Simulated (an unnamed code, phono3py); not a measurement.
# CsBr (Pm-3m): lattice thermal conductivity

Aim: the lattice thermal conductivity of CsBr against temperature, and which phonons carry it.

Program: the unnamed code. Level of theory: DFT LDA, scalar-relativistic, plane waves, PAW. Results are calculated unless marked as measured.

The database entry behind the starting cell differs from later determinations by our own check (0.1 to 0.3 % short, probably kX units), so it need not match the best structure at ambient conditions.

### Step 1. Set-up

Symmetry: Pm-3m, No. 221, cubic system. The conventional cell has a = 4.286 Å, b = 4.286 Å, c = 4.286 Å, α = 90.00°, β = 90.00°, γ = 90.00°. Nearest to Cs lie 8 Br at 3.71 Å. Nearest to Br lie 8 Cs at 3.71 Å. Farther neighbours and most contacts between anions are not listed.

### Step 2. Probe on a coarse mesh

A cheap single point shows whether the cell is a metal or an insulator and how far it is from rest; that sets the k-mesh and the occupations of what follows.

Contents of input.yaml:

```yaml
crystal:
  lattice:
    - [4.286, 0.0, 0.0]
    - [0.0, 4.286, 0.0]
    - [0.0, 0.0, 4.286]
  atoms:
    - { symbol: Cs, position: [0.0, 0.0, 0.0] }
    - { symbol: Br, position: [0.5, 0.5, 0.5] }
kpoints:
  mp_grid: { grid: [4, 4, 4] }
hamiltonian:
  xc: lda
scf:
  occupations: { method: gaussian, width: 0.1 }
output:
  forces: true
  stress: true
  eigenvalues: true
```

The run is started by

```sh
$ dft run input.yaml --threads 8 --pin off --max-ram 16384MiB --backend cpu --events-out ev --progress --plain --runs-dir out
```

Numbers of over 12 decimals in the logs are rounded to 6 here.

Log:

```text
Engine: dft, x86_64-unknown-linux-gnu
Pseudopotentials: kind: paw
Pseudopotential: Cs, paw, valence charge 9, recommended cutoff 420 eV (normal), Cs.paw
Pseudopotential: Br, paw, valence charge 7, recommended cutoff 420 eV (normal), Br.paw
Functional definition: SPW92
  exchange = slater_x
  correlation = pw_c
Crystal: 2 atoms, lattice volume = 78.733 Å³
Basis set: ecut = 420 eV, 1551 PW (Γ)
Bands: 12, of which v1, the nominal top of the filled ones, is band 8 counted from 1 (7 counted from 0)
Symmetry: 48 space group operations
Space group: Pm-3m (ITA 221), of the structure as read, at distance tolerance 4.3e-5 Å
k-points: 10 of 64
Non-local potential: Cs, projectors of the file, l = 0: 3, l = 1: 2, l = 2: 2, l = 3: 2
Non-local potential: Br, projectors of the file, l = 0: 2, l = 1: 2, l = 2: 2
PAW form: soft (Blöchl's): semilocal exchange-correlation on the pseudo side does not see the compensation charge
PAW frozen core: Cs, regenerated for the run's functional, and the local potential with it (the file was generated under x = pbe(κ = 0.804, μ = 0.219515), c = pbe(β = 0.066725))
PAW frozen core: Br, regenerated for the run's functional, and the local potential with it (the file was generated under x = pbe(κ = 0.804, μ = 0.219515), c = pbe(β = 0.066725))
PAW one-centre angular grid: Cs, 194 points (default); XC on 64 Gauss nodes
PAW one-centre angular grid: Br, 110 points (default); XC on 64 Gauss nodes
Initial density: superposition of atomic densities (neutral atoms: chi_scale 0, normalization atom), corrected by the library's trained network
Initial wavefunctions: pseudopotential atomic-orbital guess
Functional: x = slater, c = lda
SCF iter   1: F=—  HF=-8202.338440 eV  |F-HF|=—  |Δ(HF+E_count)|=         —  Δρ=3.73e-3  dr2=8.19e-3  ethr=1.77e-3  ⟨swp⟩=7.0  Hψ=800  notcnv=0
preconditioner: auto → Resta (q_TF=auto, 2.092 Å⁻¹)  ε∞=2.8  [insulator: Δε(μ)=4.088 eV  Ē_g=11.523 eV  σ=0.100 eV  W_gap=1.00  n_scr=18 (ndim 8)  ℏωp=15.7 eV  f_vac=0.000  D(μ)=0.00/eV (n_scr^D=0)  ε∞_Penn≈2.8]
SCF iter   2: F=—  HF=-8202.336870 eV  |F-HF|=—  |Δ(HF+E_count)|=   1.57e-3  Δρ=2.10e-3  dr2=2.75e-3  ethr=5.12e-5  ⟨swp⟩=2.2  Hψ=246  notcnv=0
SCF iter   3: F=—  HF=-8202.336479 eV  |F-HF|=—  |Δ(HF+E_count)|=   3.92e-4  Δρ=2.07e-4  dr2=3.29e-5  ethr=1.72e-5  ⟨swp⟩=2.1  Hψ=155  notcnv=0
SCF iter   4: F=—  HF=-8202.336489 eV  |F-HF|=—  |Δ(HF+E_count)|=   1.06e-5  Δρ=5.64e-5  dr2=4.68e-6  ethr=2.06e-7  ⟨swp⟩=2.0  Hψ=191  notcnv=0
SCF iter   5: F=—  HF=-8202.336489 eV  |F-HF|=—  |Δ(HF+E_count)|=   4.45e-7  Δρ=1.56e-5  dr2=2.08e-7  ethr=2.92e-8  ⟨swp⟩=2.2  Hψ=171  notcnv=0
SCF iter   6: F=-8202.336489 eV  HF=-8202.336489 eV  |F-HF|=6.71e-10  |Δ(HF+E_count)|=   1.26e-7  Δρ=1.81e-6  dr2=3.04e-9  ethr=6.25e-10  ⟨swp⟩=6.7  Hψ=681  notcnv=0
SCF 1 converged in 6 iterations: F = -8202.336489 eV  dr2 = 3.04e-9
  greatest PAW one-centre occupation: 0.928 electrons in one spin orbital (limit 2), on the Cs atom at site 0 (counted from 0), in its partial waves of l = 0
SCF converged after 6 iterations
Free energy (F): -8202.336489 eV
Harris-Foulkes:  -8202.336489 eV  (|F-HF|=6.71e-10)
Internal energy: -8202.336489 eV  (E = F + TS)
E sigma→0 (E₀):  -8202.336489 eV
Fermi energy:    4.871897 eV
--- Per-component energies (eV) ---
  E_band       = -61.713598
  E_kinetic    = 276.938512
  E_local      = -417.316484  (includes V_loc(G=0)·N_el)
  E_nonlocal   = 104.215593
  E_hartree    = 121.208579
  E_xc         = -434.952474
  E_vxc        = -232.673854  (∫ρ·V_xc dr)
  E_paw        = -7063.559764  (= ΣΔE_a)
  E_vpaw       = -35.293601  (= ΣTr[D̂ρ^β])
  E_aug_tail   = -0.000001  (compensation charges beyond the density's cutoff)
  E_ewald      = -789.347517
  E_core_change = 0.477068  (= ΣΔE_core)
  E_smearing   = -0.000000  (= −TS)
  E_closure    = 0.000000  (closes the sum)
  Σ components = -8202.336489   (vs F -8202.336489, Δ=0.00e0)
--- Forces (eV/Å), atoms counted from 1 ---
  atom   1  Cs     0.00000000    -0.00000000     0.00000000
  atom   2  Br    -0.00000000    -0.00000000     0.00000000
  max |Σ_I F_I| component: 6.57e-31 eV/Å
--- Stress (GPa, compression-positive) ---
       -1.668039       0.000000       0.000000
       -0.000000      -1.668039       0.000000
        0.000000       0.000000      -1.668039
  P = ⅓ Tr σ = -1.6680 GPa (-16.680 kbar)
--- Band table (eV; the first three rows and the last of 10) ---
  k-point 0: bands = [... 4 lower, -3.4972, 2.8043, 2.8043, 2.8043, 6.9366, 7.4959, 7.4959, 11.8828]
  k-point 1: bands = [... 4 lower, -3.4415, 2.0020, 2.6976, 2.6976, 7.8837, 8.2876, 8.7655, 11.5860]
  k-point 2: bands = [... 4 lower, -3.3838, 1.4099, 2.5856, 2.5856, 8.5234, 9.8734, 10.2765, 10.7195]
  k-point 9: bands = [... 4 lower, -3.9234, 1.5801, 1.5801, 1.5801, 11.0010, 11.0010, 11.0010, 11.6941]
```

It took 0.74 s on 8 threads of Intel Xeon at 2.70GHz, shared host; peak memory 0.37 GiB; 2 s of CPU time.

A gap read on the k-mesh alone can miss the band edges.

Numbers from this step:

- pressure: -1.668 GPa
- gap on the k-mesh: 4.132 eV
- volume per atom: 39.37 Å³

The start is under -1.7 GPa at this level and looks like an insulator or semiconductor on this mesh.

### Step 3. Relaxation

Phonons are second derivatives about a minimum, so cell and atoms are relaxed first, inside the symmetry of the start.

input.yaml, the sections that differ from step 2:

```yaml
kpoints:
  mp_grid: { grid: [6, 6, 6] }
scf:
  occupations: { method: gaussian, width: 0.02 }
output:
  forces: true
  stress: true
  eigenvalues: true
  write_density: true
  write_potential: true
  elf: true
  volumetric_format: npy
relax:
  adjacent_minimum: "off"
  f_tol: 0.005
  max_steps: 80
  cell: { stress_tol: 0.05 }
# crystal, hamiltonian: as in step 2
```

Log:

```text
[...]
Crystal: 2 atoms, lattice volume = 78.733 Å³
Basis set: ecut = 420 eV, 1551 PW (Γ)
Bands: 12, of which v1, the nominal top of the filled ones, is band 8 counted from 1 (7 counted from 0)
Symmetry: 48 space group operations
[...]
k-points: 20 of 216
[...]
SCF iter   1: F=—  HF=-8202.339620 eV  |F-HF|=—  |Δ(HF+E_count)|=         —  Δρ=3.78e-3  dr2=8.90e-3  ethr=1.77e-3  ⟨swp⟩=8.0  Hψ=1725  notcnv=0
[...]
SCF iter   6: F=-8202.337926 eV  HF=-8202.337926 eV  |F-HF|=9.62e-10  |Δ(HF+E_count)|=   5.19e-8  Δρ=1.29e-6  dr2=1.26e-9  ethr=3.53e-10  ⟨swp⟩=6.3  Hψ=1511  notcnv=0
SCF 1 converged in 6 iterations: F = -8202.337926 eV  dr2 = 1.26e-9
[...]
relax step   1: F+E_penalty+E_count = -8202.33792641 eV  Δ(F+E_penalty+E_count) = +0.000e0 eV  max|allowed force component| = 4.478e-30 eV/Å  Δτ_max = 0.0000 Å  P = -1.677 GPa  Ω = 78.733 Å³  (6 SCF iters, dr2 threshold 1.00e-7 eV, accepted)
Crystal: 2 atoms, lattice volume = 75.284 Å³
Basis set: ecut = 420 eV, 1419 PW (Γ)
[...]
iter 1 solved again at ethr=6.22e-6 eV; its pass at ethr=3.10e-3 eV (dr2=9.95e-4 eV) is discarded
[...]
SCF iter   5: F=-8202.368131 eV  HF=-8202.368131 eV  |F-HF|=1.39e-9  |Δ(HF+E_count)|=   7.52e-8  Δρ=2.62e-6  dr2=6.49e-9  ethr=8.52e-10  ⟨swp⟩=6.8  Hψ=1485  notcnv=0
SCF 2 converged in 5 iterations: F = -8202.368131 eV  dr2 = 6.49e-9
relax step   2: F+E_penalty+E_count = -8202.36813083 eV  Δ(F+E_penalty+E_count) = -3.020e-2 eV  max|allowed force component| = 1.722e-29 eV/Å  Δτ_max = 0.0000 Å  P = -1.076 GPa  Ω = 75.284 Å³  energy of the carried Pulay correction = +2.390e-4 eV  (5 SCF iters, dr2 threshold 2.00e-7 eV, accepted)
Crystal: 2 atoms, lattice volume = 69.812 Å³
Basis set: ecut = 420 eV, 1357 PW (Γ)
[...]
SCF iter   5: F=-8202.382852 eV  HF=-8202.382852 eV  |F-HF|=4.79e-8  |Δ(HF+E_count)|=   1.48e-6  Δρ=1.58e-5  dr2=1.37e-7  ethr=1.25e-9  ⟨swp⟩=8.6  Hψ=1979  notcnv=0
SCF 3 converged in 5 iterations: F = -8202.382852 eV  dr2 = 1.37e-7
relax step   3: F+E_penalty+E_count = -8202.38285223 eV  Δ(F+E_penalty+E_count) = -1.472e-2 eV  max|allowed force component| = 1.972e-31 eV/Å  Δτ_max = 0.0000 Å  P = +0.352 GPa  Ω = 69.812 Å³  energy of the carried Pulay correction = +6.412e-4 eV  (5 SCF iters, dr2 threshold 2.00e-7 eV, accepted)
[...]
relax step   4: F+E_penalty+E_count = -8202.38398340 eV  Δ(F+E_penalty+E_count) = -1.131e-3 eV  max|allowed force component| = 6.245e-31 eV/Å  Δτ_max = 0.0000 Å  P = +0.009 GPa  Ω = 70.908 Å³  energy of the carried Pulay correction = +5.583e-4 eV  (4 SCF iters, dr2 threshold 2.00e-7 eV, accepted)
[...]
SCF iter   1: F=—  HF=-8202.383396 eV  |F-HF|=—  |Δ(HF+E_count)|=         —  Δρ=7.11e-5  dr2=4.95e-7  ethr=1.17e-6  ⟨swp⟩=3.0  Hψ=2406  notcnv=0
eigensolver tolerance schedule: the retry pair's looser diagonalisation over-reported the residual by 376.71 of it (diagonalisation noise at 0.17 of the residual, at the tolerance the schedule requests for it); recorded, not acted on — ethr = c·dr2/N_el stays at c = 1.0e-1
[...]
SCF iter   2: F=—  HF=-8202.383395 eV  |F-HF|=—  |Δ(HF+E_count)|=   5.71e-7  Δρ=3.61e-5  dr2=1.26e-7  ethr=3.09e-9  ⟨swp⟩=2.9  Hψ=449  notcnv=0
[...]
SCF iter   5: F=-8202.383395 eV  HF=-8202.383395 eV  |F-HF|=0.00e0  |Δ(HF+E_count)|=  9.09e-12  Δρ=1.61e-7  dr2=4.81e-12  ethr=1.00e-12  ⟨swp⟩=6.3  Hψ=1183  notcnv=0
SCF 5 converged in 5 iterations: F = -8202.383395 eV  dr2 = 4.81e-12
relax step   5: F+E_penalty+E_count = -8202.38339512 eV  Δ(F+E_penalty+E_count) = +5.883e-4 eV  max|allowed force component| = 1.381e-30 eV/Å  Δτ_max = 0.0000 Å  P = +0.010 GPa  Ω = 70.908 Å³  stress off target by 9.64e-3 GPa  SCF on the basis re-selected at this cell (its energy is not comparable with the rows above)  (5 SCF iters)
basis re-selected at this cell: Δ(F+E_penalty+E_count) = +5.883e-4 eV, ΔP = +0.001 GPa vs the last step (what re-selecting the basis moved, of the pressure what is left beyond the Pulay correction that the steps carried, after the strain that the cell walked since its last selection, with what the two solves' SCF thresholds leave and, on support functions, any second-order correction that the steps lacked; it is no m [...]
SCF converged after 5 iterations
Free energy (F): -8202.383395 eV
[...]
Internal energy: -8202.383395 eV  (E = F + TS)
E sigma→0 (E₀):  -8202.383395 eV
Fermi energy:    6.040452 eV
[...]
--- Stress (GPa, compression-positive) ---
        0.009641       0.000000       0.000000
        0.000000       0.009641      -0.000000
        0.000000      -0.000000       0.009641
  P = ⅓ Tr σ = 0.0096 GPa (0.096 kbar)
--- Band table (eV; the first three rows and the last of 20) ---
  k-point 0: bands = [... 4 lower, -2.3957, 3.7767, 3.7767, 3.7767, 8.3042, 8.3042, 8.3298, 13.1566]
  k-point 1: bands = [... 4 lower, -2.3551, 3.2495, 3.6975, 3.6975, 8.4997, 9.0165, 9.1036, 12.9521]
  k-point 2: bands = [... 4 lower, -2.2707, 2.4491, 3.5326, 3.5326, 9.0302, 10.5353, 10.7344, 12.4696]
  k-point 19: bands = [... 4 lower, -2.9384, 2.2412, 2.2412, 2.2412, 12.4745, 12.4745, 12.4745, 13.1983]
--- Relaxed structure (4 steps of the walk, 4 accepted, 1 SCFs on fresh bases) ---
  F+E_penalty+E_count = -8202.38339512 eV   max|allowed force component| = 1.381e-30 eV/Å   (the final SCF, on the basis selected at the relaxed cell)
  cell:  # Å, volume = 70.9076 Å³
    - [4.139020, 0, 0]
    - [0, 4.139020, 0]
    - [0, 0, 4.139020]
  atoms:
    - { symbol: Cs, position: [0, 0, 0] }
    - { symbol: Br, position: [0.5, 0.5, 0.5] }
```

The job ended after 3.4 s (8 threads; peak memory 0.42 GiB; 13 s of CPU time).

Relaxation path:

| step | energy less that of the first step (eV) | largest force component (eV/Å) | pressure (GPa) | volume (Å³) |
| --- | --- | --- | --- | --- |
| 1 | 0.0000 | 0.0000 | -1.68 | 78.73 |
| 2 | -0.0302 | 0.0000 | -1.08 | 75.28 |
| 3 | -0.0449 | 0.0000 | 0.35 | 69.81 |
| 4 | -0.0461 | 0.0000 | 0.01 | 70.91 |
| 5* | -0.0455 | 0.0000 | 0.01 | 70.91 |

Relaxation steps marked * repeat the geometry before them on a plane-wave basis chosen anew for their cell, so energy and pressure can jump there.

Forces are held to the 48 operations that the run works with; a distortion that breaks them can't arise in this run.

| conventional cell, symmetrised | before | after | change |
| --- | --- | --- | --- |
| a (Å) | 4.286 | 4.139 | -3.4 % |
| b (Å) | 4.286 | 4.139 | -3.4 % |
| c (Å) | 4.286 | 4.139 | -3.4 % |
| volume (Å³/atom) | 39.37 | 35.45 | -9.9 % |

Final coordinates:

```xyz
2
Lattice="4.1390 0.0000 0.0000 0.0000 4.1390 0.0000 0.0000 0.0000 4.1390" Properties=species:S:1:pos:R:3 pbc="T T T"
Cs    0.0000    0.0000    0.0000
Br    2.0695    2.0695    2.0695
```

This step gave:

| Item | Value |
| --- | --- |
| pressure | 0.009641 GPa |
| gap on the k-mesh | 4.528 eV |
| volume per atom | 35.45 Å³ |

Electrostatic potential energy in the ac plane at fractional y = 0.500, with atoms of Br within 0.2 Å of it. With pseudopotentials it is smooth inside the atoms' cores, unlike the true potential.

Values in eV, 14 rows by 14 columns, each cell a mean:
```
  8   8   8   9   9  10  10  10  10  10   9   9   8   8
  8   8   9   9   9  10  10  10  10  10   9   9   8   8
  9   9   9   9   9   8   7   7   7   8   9   9   9   9
  9   9   9   9   7   4  -1  -3   1   5   8   9   9   9
 10  10   9   8   1 -15 -39 -45 -31 -10   5   8  10  10
 10  10   9   6  -9 -40 -64 -66 -58 -31   1   7  10  10
 10  10   9   5 -17 -53 -68 -68 -66 -45  -3   7  10  10
 10  10   9   6 -13 -48 -68 -68 -64 -39  -1   7  10  10
 10  10   9   7  -1 -22 -48 -53 -40 -15   4   8  10  10
  9   9   9   8   5  -1 -13 -17  -9   1   7   9   9   9
  9   9   9   9   8   7   6   5   6   8   9   9   9   9
  8   8   9   9   9   9   9   9   9   9   9   9   9   8
  8   8   8   9   9  10  10  10  10  10   9   9   8   8
  8   8   8   9   9  10  10  10  10  10   9   9   8   8
```
Columns run along a (4.1 Å; values clipped at the 3rd and 97th percentile), rows up along c (4.1 Å). Atoms in or near the plane, at fractional coordinates: Br at (0.50, 0.50).

Valence density in the ac plane at fractional y = 0.500, with atoms of Br within 0.2 Å of it. It is the smooth field of the valence electrons, not physical close to the nuclei.

Values in e/Å³, 14 rows by 14 columns, each cell a mean:
```
0.0 0.0 0.0 0.0 0.0 0.0 0.0 0.1 0.0 0.0 0.0 0.0 0.0 0.0
0.0 0.0 0.0 0.0 0.1 0.1 0.1 0.1 0.1 0.1 0.0 0.0 0.0 0.0
0.0 0.0 0.0 0.1 0.1 0.2 0.3 0.3 0.3 0.2 0.1 0.1 0.0 0.0
0.0 0.0 0.1 0.1 0.3 0.4 0.6 0.7 0.6 0.4 0.2 0.1 0.0 0.0
0.0 0.0 0.1 0.2 0.5 0.9 1.1 1.1 1.1 0.8 0.4 0.2 0.1 0.0
0.0 0.1 0.1 0.3 0.8 1.1 0.9 0.8 1.1 1.1 0.6 0.3 0.1 0.0
0.0 0.1 0.2 0.4 0.9 1.1 0.5 0.2 0.8 1.1 0.7 0.3 0.1 0.1
0.0 0.1 0.1 0.3 0.9 1.1 0.7 0.5 0.9 1.1 0.6 0.3 0.1 0.0
0.0 0.0 0.1 0.2 0.6 1.0 1.1 1.1 1.1 0.9 0.4 0.2 0.1 0.0
0.0 0.0 0.1 0.2 0.4 0.6 0.9 0.9 0.8 0.5 0.3 0.1 0.1 0.0
0.0 0.0 0.0 0.1 0.2 0.2 0.3 0.4 0.3 0.2 0.1 0.1 0.0 0.0
0.0 0.0 0.0 0.0 0.1 0.1 0.1 0.2 0.1 0.1 0.1 0.0 0.0 0.0
0.0 0.0 0.0 0.0 0.0 0.0 0.1 0.1 0.1 0.0 0.0 0.0 0.0 0.0
0.0 0.0 0.0 0.0 0.0 0.0 0.0 0.0 0.0 0.0 0.0 0.0 0.0 0.0
```
Columns run along a (4.1 Å), rows up along c (4.1 Å). Atoms in or near the plane, at fractional coordinates: Br at (0.50, 0.50).

ELF in the ac plane at fractional y = 0.500, with atoms of Br within 0.2 Å of it. It is the smooth field of the valence electrons, not physical close to the nuclei.

Ten even steps from '0' (0.00) to '9' (0.87), each cell a mean:
```
00000111100000
00002355431000
00136888875200
00268999998510
01589988999730
01699831599841
02799600189851
02799710389851
01589976899831
00479999998620
00147899986300
00014577652100
00000122110000
00000000000000
```
Columns run along a (4.1 Å), rows up along c (4.1 Å). Atoms in or near the plane, at fractional coordinates: Br at (0.50, 0.50).

The relaxation ends with a pressure of 0.01 GPa.

### Step 4. A second relaxation

The relaxation is run once more from where the first one ended, as the script does after a large change of volume or of the gap, with mesh and occupations reviewed.

input.yaml, the sections that differ from step 3:

```yaml
crystal:
  lattice:
    - [4.1390197699, 0.0, 0.0]
    - [0.0, 4.1390197699, 0.0]
    - [0.0, 0.0, 4.1390197699]
  atoms:
    - { symbol: Cs, position: [0.0, 0.0, 0.0] }
    - { symbol: Br, position: [0.5, 0.5, 0.5] }
output:
  forces: true
  stress: true
  eigenvalues: true
# kpoints, hamiltonian, scf, relax: as in step 3
```

Log:

```text
[...]
Crystal: 2 atoms, lattice volume = 70.908 Å³
Basis set: ecut = 420 eV, 1357 PW (Γ)
Bands: 12, of which v1, the nominal top of the filled ones, is band 8 counted from 1 (7 counted from 0)
Symmetry: 48 space group operations
[...]
k-points: 20 of 216
[...]
k-point 19: bands = [... 4 lower, -2.9384, 2.2412, 2.2412, 2.2412, 12.4745, 12.4745, 12.4745, 13.1983]
--- Relaxed structure (1 steps of the walk, 1 accepted, 1 SCFs on fresh bases) ---
[...]
cell:  # Å, volume = 70.9076 Å³
    - [4.1390197699, 0.0, 0.0]
    - [0.0, 4.1390197699, 0.0]
    - [0.0, 0.0, 4.1390197699]
  atoms:
    - { symbol: Cs, position: [0.0, 0.0, 0.0] }
    - { symbol: Br, position: [0.5, 0.5, 0.5] }
[key lines of the parts left out:]
SCF converged after 5 iterations
Free energy (F): -8202.383395 eV
Fermi energy:    6.040452 eV
P = ⅓ Tr σ = 0.0096 GPa (0.096 kbar)
```

Run time: 1.5 s. Hardware: 8 threads; peak memory 0.4 GiB.

Little changed from the start: no atom moved by 0.005 Å and no cell edge by 0.1 %.

### Step 5. Relaxing to small residual forces and stress

The thresholds are tightened for a last relaxation ahead of the phonons, and where mesh or smearing change with them the cell follows.

input.yaml, the sections that differ from step 4:

```yaml
scf:
  occupations: { method: fixed }
relax:
  adjacent_minimum: "off"
  f_tol: 0.001
  max_steps: 60
  cell: { stress_tol: 0.01 }
# crystal, kpoints, hamiltonian, output: as in step 4
```

Log:

```text
[...]
Crystal: 2 atoms, lattice volume = 70.908 Å³
Basis set: ecut = 420 eV, 1357 PW (Γ)
Bands: 12, of which v1, the nominal top of the filled ones, is band 8 counted from 1 (7 counted from 0)
Symmetry: 48 space group operations
[...]
k-points: 20 of 216
[...]
k-point 19: bands = [... 4 lower, -2.9384, 2.2412, 2.2412, 2.2412, 12.4745, 12.4745, 12.4745, 13.1983]
--- Relaxed structure (1 steps of the walk, 1 accepted, 1 SCFs on fresh bases) ---
[...]
cell:  # Å, volume = 70.9076 Å³
    - [4.1390197699, 0.0, 0.0]
    - [0.0, 4.1390197699, 0.0]
    - [0.0, 0.0, 4.1390197699]
  atoms:
    - { symbol: Cs, position: [0.0, 0.0, 0.0] }
    - { symbol: Br, position: [0.5, 0.5, 0.5] }
[key lines of the parts left out:]
SCF converged after 6 iterations
Free energy (F): -8202.383395 eV
Fermi energy:    3.776669 eV
P = ⅓ Tr σ = 0.0096 GPa (0.096 kbar)
```

It took 1.6 s on 8 threads; peak memory 0.39 GiB; 5.8 s of CPU time.

Little changed from the start: no atom moved by 0.005 Å and no cell edge by 0.1 %.

The residual pressure is 0.0096 GPa, small enough for phonons.

(Continued in part 2 of 4.)

[Logs are printed without paths, hosts, clocks, repeated set-up lines and the standing remarks that a program may print on its own settings, such as how far it seeks lower states.]

[Hosts, paths, dates, database ids (printed as entryN), source tags and the programs' standing remarks are cut or masked in the printed files.]

[A step with changed settings may run another functional than the one named; its input shows which.]
